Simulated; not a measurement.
Computed results, one entry a study.

```json
{"subject": "LaCuSb2 (P4/nmm): phonon-mediated transition temperature", "lattice_ang": [[4.3277, -0.0, 0.0], [-0.0, 4.3277, 0.0], [0.0, 0.0, 10.2645]], "atoms": [["La", 0.0, 0.5, 0.7464], ["La", 0.5, 0.0, 0.2536], ["Cu", 0.5, 0.5, 0.5], ["Cu", 1.0, 0.0, 0.5], ["Sb", 0.5, 0.5, 0.0], ["Sb", 0.0, 1.0, 0.0], ["Sb", 1.0, 0.5, 0.3523], ["Sb", 0.5, 0.0, 0.6477]], "method": "DFT PBEsol, scalar-relativistic, plane waves, PAW; PAW set soft_1", "program": "unnamed code", "settings_of_one_run": "cutoff 420 eV, 6×6×2 k-mesh, Methfessel-Paxton occupations, smearing width 0.2 eV, 8×8×8 scattering mesh, 2×2×1 q-mesh, PAW set soft 1", "cost": "5 runs, 28 min in all on 8 threads of AMD EPYC 7B13 (Zen 3), shared host (the runs of this entry)", "notes": "The q mesh has one point along an axis, so branches along it are rough. The resistivity is not converged: the component that moves most changes by 47 % between the two finest meshes at 300 K. By the run’s own test λ is not converged in the fine mesh: it moves by 2 % between the two finest. The run’s transport test calls it not converged in the mesh; ρ(300 K) moves by 47 % in the component that moves most. These meshes are coarse. μ* is a typed number, phonons are harmonic, and spin fluctuations are left out; at μ* = 0.13 McMillan’s formula turns 1 % in λ into about 23 % in Tc.", "results": {"meshes": "q 2×2×1, k 6×6×2, scattering 8×8×8", "coupling_constant_lambda": "0.263", "log_mean_phonon_energy_omega_log": "9.55 meV", "allen_dynes_tc_at_mu_star_0p1": "0.0122 K", "anisotropic_eliashberg_tc_at_mu_star_0p1": "0.103 K"}}
```

[Logs are printed without paths, hosts, clocks, repeated set-up lines and the standing remarks that a program may print on its own settings, such as how far it seeks lower states.]

[Hosts, paths, dates, database ids (printed as entryN), source tags and the programs' standing remarks are cut or masked in the printed files.]
